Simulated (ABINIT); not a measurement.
# WS2 (Tungstenite): G0W0 with ABINIT, start to end, part 3 of 3

Wanted: ground state, empty states, screening and self-energy for WS2 (Tungstenite).

ABINIT 10.8.3; LDA and many-body steps on it, plane waves. Known limits of the many-body steps: not at the basis limit; no spin-orbit coupling.

So far. Step 4 (Empty states on the mesh, 4×4×4 mesh, 204 bands): On this mesh the gap is 1.296 eV. The earlier step found 1.096 eV, so this mesh misses an edge. Step 5 (Screening, 4×4×4 mesh, 196 bands, screening to 179.6 eV): Local fields lower ε∞ by 14 %.

## Step 6: Self-energy, 4×4×4 mesh, 196 bands, screening to 179.6 eV

The self-energy is evaluated for the states that the input lists, and the levels follow from it, in one-shot runs by the linearised quasiparticle equation.

This step: G0W0 on LDA, plane waves, norm-conserving pseudopotentials.

File run.abi:

```
acell 3*1.0 Angstrom
rprim 
  1.579000000014 0.911636075086 6.163333333296
  -1.579000000014 0.911636075086 6.163333333296
  0.000000000000 -1.823272150090 6.163333333308
ntypat 2
znucl 74 16
natom 3
typat 1 2 2
xred 
  0.000000000000 0.000000000000 0.000000000000
  0.249700000000 0.249700000000 0.249700000000
  0.419000000000 0.419000000000 0.419000000000
pp_dirpath "pseudos"
pseudos "W.upf, S.upf"
ecut 29
ngkpt 4 4 4
nshiftk 1
shiftk 0 0 0
kptopt 1
chksymbreak 0
istwfk *1
occopt 1
irdwfk 1
optdriver 4
nband 196
gwcalctyp 0
ecutsigx 29
symsigma 1
nkptgw 13
kptgw 
  0.0000000000 0.0000000000 0.0000000000
  0.2500000000 0.0000000000 0.0000000000
  0.5000000000 0.0000000000 0.0000000000
  0.2500000000 0.2500000000 0.0000000000
  0.5000000000 0.2500000000 0.0000000000
  -0.2500000000 0.2500000000 0.0000000000
  0.5000000000 0.5000000000 0.0000000000
  0.2500000000 0.2500000000 0.2500000000
  0.5000000000 0.2500000000 0.2500000000
  -0.2500000000 0.2500000000 0.2500000000
  0.5000000000 0.5000000000 0.2500000000
  -0.2500000000 0.5000000000 0.2500000000
  0.5000000000 0.5000000000 0.5000000000
bdgw 
  7 17
  7 17
  7 17
  7 17
  7 17
  7 17
  7 17
  7 17
  7 17
  7 17
  7 17
  7 17
  7 17
ecuteps 6.6
irdscr 1
ppmodel 1
indata_prefix "in"
outdata_prefix "out"
tmpdata_prefix "tmp"
```

The run is started by

```sh
$ OMP_NUM_THREADS=1 mpirun -n 8 abinit run.abi > log
```

Numbers of over 12 decimals in the logs are rounded to 6 here.

The program printed:

```text
.Version 10.8.3 of ABINIT. v10.8.2 released Aug 2026.

 Symmetries : space group R3 m (#160); Bravais hR (rhombohedral)
[... echo of the input left out ...]
== DATASET  1 ==================================================================
-   mpi_nproc: 8, omp_nthreads: 1 (-1 if OMP is not activated)

--- !DatasetInfo
iteration_state: {dtset: 1, }
dimensions: {natom: 3, nkpt: 13, mband: 196, nsppol: 1, nspinor: 1, nspden: 1, mpw: 2699, }
cutoff_energies: {ecut:  29.0, pawecutdg:  -1.0, }
electrons: {nelect:   2.60000000E+01, charge:   0.00000000E+00, occopt:   1.00000000E+00, tsmear:   1.00000000E-02, }

 SIGMA: Calculation of the GW corrections

 Based on a program developped by R.W. Godby, V. Olevano, G. Onida, and L. Reining.
 Incorporated in ABINIT by V. Olevano, G.-M. Rignanese, and M. Torrent.
.Using double precision arithmetic ; gwpc =  8

[... cell and pseudopotentials left out ...]
--------------------------------------------------------------------------------

 ==== K-mesh for the wavefunctions ====
 Number of points in the irreducible wedge :    13
[... list of points left out ...]
 Together with  6 symmetry operations and time-reversal symmetry
 yields    64 points in the full Brillouin Zone.

 ==== Q-mesh for screening function ====
 Number of points in the irreducible wedge :    13
[... list of points left out ...]
 Together with  6 symmetry operations and time-reversal symmetry
 yields    64 points in the full Brillouin Zone.

 vcoul_init : cutoff-mode = AUXILIARY_FUNCTION
 q-points for optical limit:   1
     1)      0.000010    0.000020    0.000030
 setmesh: FFT mesh size selected  =    60x   60x   60
          total number of points  =       216000

 Number of electrons calculated from density =   26.0000; Expected =   26.0000
 average of density, n =  0.072378
 r_s =    1.4886
 omega_plasma =   25.9513 [eV]

 === KS Band Gaps ===
  >>>> For spin  1
   Minimum direct gap =   2.2809 [eV], located at k-point      :   0.5000  0.5000  0.5000
   Fundamental gap    =   1.2960 [eV], Top of valence bands at :   0.5000  0.5000  0.5000
                                       Bottom of conduction at :   0.2500  0.0000  0.0000
 SIGMA fundamental parameters:
 PLASMON POLE MODEL  1
 number of plane-waves for SigmaX                 2699
 number of plane-waves for SigmaC and W            289
 number of plane-waves for wavefunctions          2699
 number of bands                                   196
 number of independent spin polarizations            1
 number of spinorial components                      1
 number of k-points in IBZ                          13
 number of q-points in IBZ                          13
 number of symmetry operations                       6
 number of k-points in BZ                           64
 number of q-points in BZ                           64
 number of frequencies for dSigma/dE                 9
 frequency step for dSigma/dE [eV]                0.25
 number of omega for Sigma on real axis              0
 max omega for Sigma on real axis  [eV]           0.00
 zcut for avoiding poles [eV]                     0.10

 EPSILON^-1 parameters (SCR file):
 dimension of the eps^-1 matrix on file            289
 dimension of the eps^-1 matrix used               289
 number of plane-waves for wavefunctions          2699
 number of bands                                   196
 number of q-points in IBZ                          13
 number of frequencies                               2
 number of real frequencies                          1
 number of imag frequencies                          1

 matrix elements of self-energy operator (all in [eV])

 Perturbative Calculation

--- !SelfEnergy_ee
iteration_state: {dtset: 1, }
kpoint     : [   0.000,    0.000,    0.000, ]
spin       : 1
KS_gap     :    3.409
QP_gap     :    4.043
Delta_QP_KS:    0.634
data: !SigmaeeData |
     Band     E0 <VxcDFT>   SigX SigC(E0)      Z dSigC/dE  Sig(E)    E-E0       E
        7   1.639 -12.456 -17.624   4.251   0.742  -0.348 -13.136  -0.680   0.959
        8   5.771 -15.172 -17.990   2.294   0.774  -0.293 -15.578  -0.406   5.365
        9   5.771 -15.172 -17.990   2.294   0.774  -0.293 -15.578  -0.406   5.365
       10   7.022 -15.462 -17.619   1.578   0.781  -0.280 -15.914  -0.452   6.570
       11   7.022 -15.462 -17.619   1.578   0.781  -0.280 -15.914  -0.452   6.570
       12   7.773 -13.759 -16.448   1.724   0.779  -0.283 -14.511  -0.752   7.021
       13   8.075 -14.403 -15.808   0.983   0.787  -0.271 -14.735  -0.332   7.743
       14  11.483 -15.059 -10.435  -4.240   0.786  -0.273 -14.757   0.302  11.785
       15  11.483 -15.059 -10.435  -4.240   0.786  -0.273 -14.757   0.302  11.785
       16  11.844 -15.126 -10.641  -4.259   0.778  -0.285 -14.950   0.176  12.020
[...]
--- !SelfEnergy_ee
iteration_state: {dtset: 1, }
kpoint     : [   0.250,    0.000,    0.000, ]
spin       : 1
KS_gap     :    2.911
QP_gap     :    3.583
Delta_QP_KS:    0.672
data: !SigmaeeData |
     Band     E0 <VxcDFT>   SigX SigC(E0)      Z dSigC/dE  Sig(E)    E-E0       E
[...]
--- !SelfEnergy_ee
iteration_state: {dtset: 1, }
kpoint     : [   0.500,    0.000,    0.000, ]
spin       : 1
KS_gap     :    3.973
QP_gap     :    5.128
Delta_QP_KS:    1.155
data: !SigmaeeData |
     Band     E0 <VxcDFT>   SigX SigC(E0)      Z dSigC/dE  Sig(E)    E-E0       E
[...]
--- !SelfEnergy_ee
iteration_state: {dtset: 1, }
kpoint     : [   0.250,    0.250,    0.000, ]
spin       : 1
KS_gap     :    2.953
QP_gap     :    3.621
Delta_QP_KS:    0.668
data: !SigmaeeData |
     Band     E0 <VxcDFT>   SigX SigC(E0)      Z dSigC/dE  Sig(E)    E-E0       E
[...]
--- !SelfEnergy_ee
iteration_state: {dtset: 1, }
kpoint     : [   0.500,    0.250,    0.000, ]
spin       : 1
KS_gap     :    2.987
QP_gap     :    3.670
Delta_QP_KS:    0.682
data: !SigmaeeData |
     Band     E0 <VxcDFT>   SigX SigC(E0)      Z dSigC/dE  Sig(E)    E-E0       E
[...]
--- !SelfEnergy_ee
iteration_state: {dtset: 1, }
kpoint     : [  -0.250,    0.250,    0.000, ]
spin       : 1
KS_gap     :    2.664
QP_gap     :    3.352
Delta_QP_KS:    0.688
data: !SigmaeeData |
     Band     E0 <VxcDFT>   SigX SigC(E0)      Z dSigC/dE  Sig(E)    E-E0       E
[...]
--- !SelfEnergy_ee
iteration_state: {dtset: 1, }
kpoint     : [   0.500,    0.500,    0.000, ]
spin       : 1
KS_gap     :    3.739
QP_gap     :    4.942
Delta_QP_KS:    1.203
data: !SigmaeeData |
     Band     E0 <VxcDFT>   SigX SigC(E0)      Z dSigC/dE  Sig(E)    E-E0       E
[...]
--- !SelfEnergy_ee
iteration_state: {dtset: 1, }
kpoint     : [   0.250,    0.250,    0.250, ]
spin       : 1
KS_gap     :    2.537
QP_gap     :    3.157
Delta_QP_KS:    0.620
data: !SigmaeeData |
     Band     E0 <VxcDFT>   SigX SigC(E0)      Z dSigC/dE  Sig(E)    E-E0       E
[...]
--- !SelfEnergy_ee
iteration_state: {dtset: 1, }
kpoint     : [   0.500,    0.250,    0.250, ]
spin       : 1
KS_gap     :    3.435
QP_gap     :    4.112
Delta_QP_KS:    0.677
data: !SigmaeeData |
     Band     E0 <VxcDFT>   SigX SigC(E0)      Z dSigC/dE  Sig(E)    E-E0       E
[...]
--- !SelfEnergy_ee
iteration_state: {dtset: 1, }
kpoint     : [  -0.250,    0.250,    0.250, ]
spin       : 1
KS_gap     :    3.835
QP_gap     :    5.019
Delta_QP_KS:    1.184
data: !SigmaeeData |
     Band     E0 <VxcDFT>   SigX SigC(E0)      Z dSigC/dE  Sig(E)    E-E0       E
[...]
--- !SelfEnergy_ee
iteration_state: {dtset: 1, }
kpoint     : [   0.500,    0.500,    0.250, ]
spin       : 1
KS_gap     :    3.303
QP_gap     :    3.953
Delta_QP_KS:    0.649
data: !SigmaeeData |
     Band     E0 <VxcDFT>   SigX SigC(E0)      Z dSigC/dE  Sig(E)    E-E0       E
[...]
--- !SelfEnergy_ee
iteration_state: {dtset: 1, }
kpoint     : [  -0.250,    0.500,    0.250, ]
spin       : 1
KS_gap     :    3.394
QP_gap     :    4.107
Delta_QP_KS:    0.713
data: !SigmaeeData |
     Band     E0 <VxcDFT>   SigX SigC(E0)      Z dSigC/dE  Sig(E)    E-E0       E
[...]
--- !SelfEnergy_ee
iteration_state: {dtset: 1, }
kpoint     : [   0.500,    0.500,    0.500, ]
spin       : 1
KS_gap     :    2.281
QP_gap     :    2.817
Delta_QP_KS:    0.536
data: !SigmaeeData |
     Band     E0 <VxcDFT>   SigX SigC(E0)      Z dSigC/dE  Sig(E)    E-E0       E
[...]
13   9.318 -15.611 -16.370   0.433   0.783  -0.277 -15.866  -0.256   9.063
       14  11.599 -15.140 -10.508  -4.274   0.784  -0.276 -14.859   0.280  11.880
       15  11.599 -15.140 -10.508  -4.274   0.784  -0.276 -14.859   0.280  11.880
       16  11.683 -14.974 -10.552  -4.177   0.781  -0.281 -14.783   0.191  11.874
       17  11.683 -14.974 -10.552  -4.177   0.781  -0.281 -14.783   0.191  11.874

 New Fermi energy :        3.673249E-01 Ha ,    9.995419E+00 eV

 === QP Band Gaps ===
  >>>> For spin  1
   Minimum direct gap =   2.8171 [eV], located at k-point      :   0.5000  0.5000  0.5000
   Fundamental gap    =   1.8656 [eV], Top of valence bands at :   0.5000  0.5000  0.5000
                                       Bottom of conduction at :   0.2500  0.0000  0.0000

== END DATASET(S) ==============================================================
================================================================================

 -outvars: echo values of variables after computation  --------
           etotal      0.0000000000E+00
            nband         196
             nkpt          13
          spgroup         160
 [... the other variables as echoed above ...]

 Calculation completed.
```

Elapsed: 8.2 min, on 8 MPI ranks of Arm Neoverse V2, shared host; peak memory 6.5 GiB; 65 min of CPU time.

Numbers from this step:

- G0W0 gap on the mesh: 1.865 eV
- starting gap on the mesh: 1.296 eV
- k of the valence top: 0.5, 0.5, 0.5
- k of the conduction bottom: 0.25, 0, 0
- Z at the valence top: 0.783
- Z at the conduction bottom: 0.791
- least direct G0W0 gap on the computed points: 2.811 eV

The gap on the mesh goes from 1.30 eV to 1.87 eV, a correction of +0.57 eV. The start differs from the 1.10 eV found before because the two sample other k points.

Limits: finite bands, cutoff and mesh; no spin-orbit coupling. v1 is the top filled band, c1 the lowest empty one. Levels before and after the correction, in eV, zero at the valence-band top of each column:

```
           conduction bottom  valence top
Kohn-Sham               1.30         0.00
     G0W0               1.86         0.00
```

```
                         level  energy (eV)
Kohn-Sham        (0.25 0 0) v3       -2.625
Kohn-Sham        (0.25 0 0) v2       -1.913
Kohn-Sham        (0.25 0 0) v1       -1.615
Kohn-Sham        (0.25 0 0) c1        1.296
Kohn-Sham        (0.25 0 0) c2        1.993
Kohn-Sham        (0.25 0 0) c3        2.820
Kohn-Sham  (0.5 0.5 0.5) v3-v2       -2.264
Kohn-Sham     (0.5 0.5 0.5) v1        0.000
Kohn-Sham  (0.5 0.5 0.5) c1-c2        2.281
Kohn-Sham     (0.5 0.5 0.5) c3        2.365
     G0W0        (0.25 0 0) v3       -2.908
     G0W0        (0.25 0 0) v2       -2.373
     G0W0        (0.25 0 0) v1       -1.718
     G0W0        (0.25 0 0) c1        1.865
     G0W0        (0.25 0 0) c2        2.588
     G0W0        (0.25 0 0) c3        3.501
     G0W0  (0.5 0.5 0.5) v3-v2       -2.450
     G0W0     (0.5 0.5 0.5) v1        0.000
     G0W0  (0.5 0.5 0.5) c1-c2        2.817
     G0W0     (0.5 0.5 0.5) c3        2.811
```

## Step 7: Where the time went

Times are wall times on 8 MPI ranks of Arm Neoverse V2, shared host, good to a factor of about two.

```
                          step     time  share  memory (GiB)
                  ground state     36 s    5 %          0.92
bands along the symmetry lines     14 s    2 %          0.65
      empty states on the mesh     36 s    5 %           3.7
                     screening  3.2 min   25 %           6.2
                   self-energy  8.2 min   64 %           6.5
```

## Step 8: Outcome

```json
{
 "LDA gap": "0.94 eV, indirect",
 "G0W0 gap on the mesh": "1.87 eV",
 "G0W0 gap over the zone (rigid shift)": "1.51 eV",
 "GW settings": "4×4×4 mesh, 196 bands, screening to 179.6 eV, Godby-Needs plasmon pole",
 "known limits": "not at the basis limit; no spin-orbit coupling"
}
```

What this shows: G0W0 moves the gap on the mesh from 1.30 eV to 1.87 eV (+0.57 eV), with Z of 0.78 and 0.79 at the edges. The mesh misses the band edges by 0.35 eV in all; a rigid shift gives 1.51 eV for the zone. Local fields lower the RPA ε∞ on this mesh from 12.00 to 10.31. The dearest step here is «self-energy». Bands and cutoff are finite, so the gap is not at the basis limit. The miss can reach some tenths of an eV and take either sign; the mesh is an error of its own. A denser mesh or path gives a starting gap of 0.94 eV: the GW mesh misses a band edge, so its gaps are not the fundamental one. The many-body steps are scalar-relativistic: spin-orbit coupling is not in them.

[Paths, hosts, dates, memory and timing lines, banners, echoed tables and standing remarks are left out of the program output.]

[Logs are printed without paths, hosts, clocks, repeated set-up lines and the standing remarks that a program may print on its own settings, such as how far it seeks lower states.]

[Runs of the session that timed out or met a known fault of the program may be left out.]

[Hosts, paths, dates, database ids (printed as entryN), source tags and the programs' standing remarks are cut or masked in the printed files.]

[G0W0 gaps are taken among the corrected bands and points alone; a level outside them can change the order at an edge.]

[Where the unnamed code stands beside ABINIT at settings called matched, ABINIT's density can come from a denser mesh and the files from another edition; pairs whose starting gaps differed by over 0.03 eV were left out, so agreement reads better than it is.]
